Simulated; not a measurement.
# Optical spectrum of SnS2 (model structure), level by level

Settings are changed, step by step, from a base run on SnS2 (model structure). The cell was made here by substitution or stacking, whether or not such a phase is known.

Main program and level: unnamed code; DFT, PBE, plane-wave PAW, default files, scalar-relativistic, independent-particle optical response without local fields.

## 1. Set-up

The cell holds 3 atoms: 1 Sn and 2 S. Its edges and angles: a = 3.668 Å, b = 3.668 Å, c = 29.711 Å, α = 90.0°, β = 90.0°, γ = 90.0°. All Ge replaced by Sn in a single layer of GeS2. Vacuum lies along c. The height across the vacuum is the one that the program set for its solve, not the one typed.

## 2. Relaxation

Spectra hang on bond lengths, so the cell is first brought to its minimum.

This step: DFT, PBE, plane-wave PAW, default files, scalar-relativistic, relaxation.

Input file input.yaml:

```yaml
crystal:
  lattice:
    - [3.66805766, 0.0, 0.0]
    - [0.0, 3.66805766, 0.0]
    - [0.0, 0.0, 18.80997154]
  atoms:
    - { symbol: Sn, position: [0.0, 0.5, 0.5] }
    - { symbol: S, position: [0.0, 0.0, 0.57856416] }
    - { symbol: S, position: [0.5, 0.5, 0.42143584] }
  periodic: [true, true, false]
kpoints:
  mp_grid: { grid: [7, 7, 1] }
scf:
  occupations: { method: fermi_dirac, width: 0.05 }
hamiltonian:
  xc: pbe
  pseudopotentials: { kind: paw }
output:
  forces: true
  stress: true
relax:
  f_tol: 0.02
  max_steps: 50
  cell: {}
```

Started as:

```console
$ dft run input.yaml --threads 4 --pin off --max-ram 8192MiB --backend cpu --events-out ev --progress --plain --runs-dir out
```

Numbers of over 12 decimals in the logs are rounded to 6 here.

The program printed:

```text
[...]
--- Relaxed structure (4 steps of the walk, 4 accepted, 1 SCFs on fresh bases) ---
  F+E_penalty+E_count = -7829.22766532 eV   max|allowed force component| = 4.204e-3 eV/Å   (the final SCF, on the basis selected at the relaxed cell)
  cell:  # Å, volume = 425.9729 Å³
    - [3.786441, 0.0, 0]
    - [0.0, 3.786441, 0.0]
    - [0, 0.0, 29.711158]
  atoms:
    - { symbol: Sn, position: [0, 0.5, 0.316547] }
    - { symbol: S, position: [0, 0.0, 0.368334] }
    - { symbol: S, position: [0.5, 0.5, 0.264761] }
[key lines of the parts left out:]
SCF converged after 7 iterations
Free energy (F): -7829.227665 eV
Fermi energy:    -5.376791 eV
P = ½ c Tr σ = -0.0150 N/m
```

The job ended after 6.7 s (4 threads of Intel Xeon 6975P-C (Granite Rapids), shared host; peak memory 0.64 GiB; 23 s of CPU time).

With the open boundary the program solves in a cell lengthened to 29.7 Å along the normal; volumes below are of that cell.

The steps of the relaxation:

```
step  energy less that of the first step (eV)  largest force component (eV/Å)  volume (Å³)
   1                                   0.0000                          1.2818       399.75
   2                                  -0.1512                          0.2428       410.95
   3                                  -0.1689                          0.0300       421.07
   4                                  -0.1702                          0.0031       425.97
  5*                                  -0.1714                          0.0042       425.97
```

Relaxation steps marked * repeat the geometry before them on a plane-wave basis chosen anew for their cell, so energy and pressure can jump there.

Forces are held to the 8 operations that the run works with; a distortion that breaks them can't arise in this run.

```
cell as run  before  after  change
      a (Å)   3.668  3.786  +3.2 %
      b (Å)   3.668  3.786  +3.2 %
```

The atoms that moved most (Å, along periodic axes as changes of fractional coordinates times the final cell, across vacuum about the mean position):

```
atom     dx     dy      dz  length
  S2  0.000  0.000   0.061   0.061
  S3  0.000  0.000  -0.061   0.061
```

The relaxed structure:

```xyz
3
Lattice="3.7864 0.0000 0.0000 0.0000 3.7864 0.0000 0.0000 0.0000 29.7112" Properties=species:S:1:pos:R:3
Sn    0.0000    1.8932    9.4050
S     0.0000    0.0000   10.9436
S     1.8932    1.8932    7.8663
```

The relaxation ends with a largest force component of 0.0042 eV/Å.

## 3. Spectrum

The spectrum is a sum over vertical transitions between filled and empty bands at the fixed density, so many empty bands are needed.

This step: DFT, PBE, plane-wave PAW, default files, scalar-relativistic, independent-particle optical response without local fields.

Input file input.yaml:

```yaml
crystal:
  lattice:
    - [3.7864411339, 0.0, 0.0]
    - [0.0, 3.7864411339, 0.0]
    - [0.0, 0.0, 18.08]
  atoms:
    - { symbol: Sn, position: [0.0, 0.5, 0.5] }
    - { symbol: S, position: [0.0, 0.0, 0.5851019182] }
    - { symbol: S, position: [0.5, 0.5, 0.4148980818] }
kpoints:
  mp_grid: { grid: [7, 7, 1] }
scf:
  occupations: { method: fixed }
hamiltonian:
  xc: pbe
  pseudopotentials: { kind: paw }
output:
  optics:
    e_range: [0, 12]
    de: 0.05
    sigma: 0.1
    nscf_kmesh: { grid: [12, 12, 1] }
    bands: { spectra_wanted_up_to: 12 }
```

The program printed:

```text
[...]
Crystal: 3 atoms, lattice volume = 259.215 Å³
Basis set: ecut = 420 eV, 5021 PW (Γ)
Bands: 17, of which v1, the nominal top of the filled ones, is band 13 counted from 1 (12 counted from 0)
[...]
k-points: 10 of 49
[...]
SCF 1 converged in 9 iterations: F = -7829.227720 eV  dr2 = 7.07e-13
[...]
SCF converged after 9 iterations
Free energy (F): -7829.227720 eV
[...]
Fermi energy:    -2.719062 eV
[...]
(head of the table of spectra)
# eps_inf(xx yy zz) = 2.747618 2.747618 2.632197
# eps_inf_bands = all
# eps_inf_summed_bands(xx yy zz) = 2.720670 2.720670 2.605920
# eps_inf_completed(xx yy zz) = 2.747618 2.747618 2.632197
# k_sum = mesh_cells
# eps2_relative_error = 0.0006
# eps_inf_relative_error = 0.0039
# f_sum_n_eff(xx yy zz) = 15.151318 15.151318 15.280816 of n_electrons = 26.000000
# f_sum_n_eff_momentum_only(xx yy zz) = 16.648289 16.648289 16.827669
# n_bands = 47
# n_bands_set_by = photon_energy
# valid_up_to_ev = 16.625755
# evaluated_top_ev = 40.000000
# all_electron_strengths = true
# band_completion = completed
# lanczos_steps = 9
# wanted_up_to_ev = 12.000000
# change_inside_cells = 0.0008 (estimated)
```

Elapsed: 13 s, on 4 threads; peak memory 0.99 GiB.

This step gave:

```
static polarisability along x                         : 2.514 Å
onset (0.5 % absorbance, or the direct gap if higher) : 1.700 eV
strongest absorbance peak                             : 4.900 eV
peak absorbance                                       : 17.83 %
least direct gap on the mesh                          : 1.695 eV
bands summed                                          : 47
spectra valid up to                                   : 16.63 eV
program's estimate of the k-sum error in Im epsilon   : 0.06 %
electrons in the f-sum                                : 15.15
```

The absorbance of the free sheet, E ∥ x or y has structure finer than the step of the table below, so its rows give means over 0.25 eV, whole bins alone (the curve runs from 0 to 12 eV). Peaks (eV: height): 4.050: 16.1, 4.900: 17.8, 5.600: 12.5, 6.600: 14.0, 7.950: 14.5, 9.150: 11.8, 10.900: 10.5.

Absorbance of the free sheet, E ∥ x or y against photon energy; means over each step:

```
photon energy (eV)  absorbance of the free sheet, E ∥ x or y (%)
              1.25                                             0
              1.50                                        0.0277
              1.75                                         0.741
              2.00                                          1.52
              2.25                                         0.726
              2.50                                         0.374
              2.75                                         0.334
              3.00                                         0.644
              3.25                                          1.05
              3.50                                          1.07
              3.75                                          5.28
              4.00                                          14.4
              4.25                                          10.4
              4.50                                          6.18
              4.75                                          11.9
              5.00                                          14.4
              5.25                                          9.73
              5.50                                          12.1
              5.75                                          9.29
              6.00                                          5.04
              6.25                                          6.87
              6.50                                          12.4
              6.75                                          10.9
              7.00                                          10.0
              7.25                                          10.1
              7.50                                          11.4
              7.75                                          11.7
              8.00                                          13.7
              8.25                                          11.8
              8.50                                          8.42
              8.75                                          7.64
              9.00                                          9.27
              9.25                                          10.9
              9.50                                          7.38
              9.75                                          6.47
             10.00                                          5.91
             10.25                                          5.67
             10.50                                          6.51
             10.75                                          9.09
             11.00                                          9.62
             11.25                                          7.72
             11.50                                          5.94
             11.75                                          4.76
```

## 4. Functional PBEsol

Another local or semilocal functional on the same cell shows how much of the result is the choice of functional.

This step: DFT, PBEsol, plane-wave PAW, default files, scalar-relativistic, independent-particle optical response without local fields.

input.yaml: that of step 3 with these lines changed.

```diff
@@ -14,3 +14,3 @@
 hamiltonian:
-  xc: pbe
+  xc: pbesol
   pseudopotentials: { kind: paw }
```

The program printed:

```text
[...]
Crystal: 3 atoms, lattice volume = 259.215 Å³
Basis set: ecut = 420 eV, 5021 PW (Γ)
Bands: 17, of which v1, the nominal top of the filled ones, is band 13 counted from 1 (12 counted from 0)
[...]
k-points: 10 of 49
[...]
SCF 1 converged in 9 iterations: F = -7720.370522 eV  dr2 = 2.57e-12
[...]
SCF converged after 9 iterations
Free energy (F): -7720.370522 eV
[...]
Fermi energy:    -2.729117 eV
[...]
(head of the table of spectra)
# eps_inf(xx yy zz) = 2.800141 2.800141 2.654381
# eps_inf_bands = all
# eps_inf_summed_bands(xx yy zz) = 2.773205 2.773205 2.628110
# eps_inf_completed(xx yy zz) = 2.800141 2.800141 2.654381
# k_sum = mesh_cells
# eps2_relative_error = 0.0006
# eps_inf_relative_error = 0.0039
# f_sum_n_eff(xx yy zz) = 15.176146 15.176146 15.310819 of n_electrons = 26.000000
# f_sum_n_eff_momentum_only(xx yy zz) = 16.670966 16.670966 16.854946
# n_bands = 47
# n_bands_set_by = photon_energy
# valid_up_to_ev = 16.626611
# evaluated_top_ev = 39.950000
# all_electron_strengths = true
# band_completion = completed
# lanczos_steps = 9
# wanted_up_to_ev = 12.000000
# change_inside_cells = 0.0007 (estimated)
```

The job ended after 10 s (4 threads; peak memory 1 GiB; 39 s of CPU time).

This step gave:

* static polarisability along x: 2.590 Å
* onset (0.5 % absorbance, or the direct gap if higher): 1.646 eV
* strongest absorbance peak: 4.883 eV
* peak absorbance: 17.57 %
* least direct gap on the mesh: 1.643 eV
* electrons in the f-sum: 15.18

The absorbance of the free sheet has structure finer than the step of the table below, so its rows give means over 0.5 eV, whole bins alone (the curve runs from 0 to 12 eV). Peaks (eV: height): base run 4.05: 16.1, 4.90: 17.8, 5.60: 12.5, 6.60: 14.0, 7.95: 14.5, 9.15: 11.8, 10.90: 10.5; functional PBEsol 4.00: 16.1, 4.90: 17.5, 5.40: 12.0, 6.55: 14.1, 7.90: 14.3, 9.15: 12.0, 10.85: 10.1.

The runs together. Table of absorbance of the free sheet by photon energy; means over each step:

```
photon energy (eV)  base run (%)  functional PBEsol (%)
               1.0             0                      0
               1.5         0.122                  0.221
               2.0          1.24                   1.23
               2.5         0.406                  0.376
               3.0         0.686                  0.725
               3.5          1.37                   1.72
               4.0          12.4                   12.8
               4.5          7.34                   8.37
               5.0          13.4                   13.0
               5.5          11.3                   11.2
               6.0          5.83                   5.96
               6.5          11.2                   11.6
               7.0          10.0                   10.1
               7.5          11.2                   12.0
               8.0          12.8                   12.8
               8.5          8.89                   8.24
               9.0          9.43                   9.64
               9.5          7.84                   7.05
              10.0          5.98                   5.84
              10.5          6.76                   6.92
              11.0          9.30                   9.03
              11.5          6.03                   5.65
```

The static polarisability goes from 2.51 to 2.59 Å, the least direct gap goes from 1.70 to 1.64 eV, the onset goes from 1.70 to 1.65 eV and the strongest peak goes from 4.90 to 4.88 eV, in 78 % of the base run's time.

## 5. Summary of results

| Item | Value |
| --- | --- |
| static polarisability along x | 2.51 Å |
| onset (0.5 % absorbance, or the direct gap if higher) | 1.70 eV |
| strongest absorbance peak | 4.90 eV |
| peak absorbance | 17.8 % |

In words: The static polarisability moves in “functional PBEsol” (+3 %). In the base run the highest peak of the absorbance is 17.8 % of normally incident light, at 4.90 eV (E ∥ x, up to 12 eV). Excitons and phonon-assisted transitions are missing, and so are local fields; PBE gaps are as a rule too small, which pulls the onset down and the polarisability up. In the base run ε includes the program's bounded estimate of what the bands above those summed add. Spin-orbit coupling is left out although heavy atoms are present. In the base run the cell is 18.1 Å high, and the in-plane polarisability is (ε − 1) times that height over 4π; a run in another cell uses its own height.

[Logs are printed without paths, hosts, clocks, repeated set-up lines and the standing remarks that a program may print on its own settings, such as how far it seeks lower states.]

[Hosts, paths, dates, database ids (printed as entryN), source tags and the programs' standing remarks are cut or masked in the printed files.]
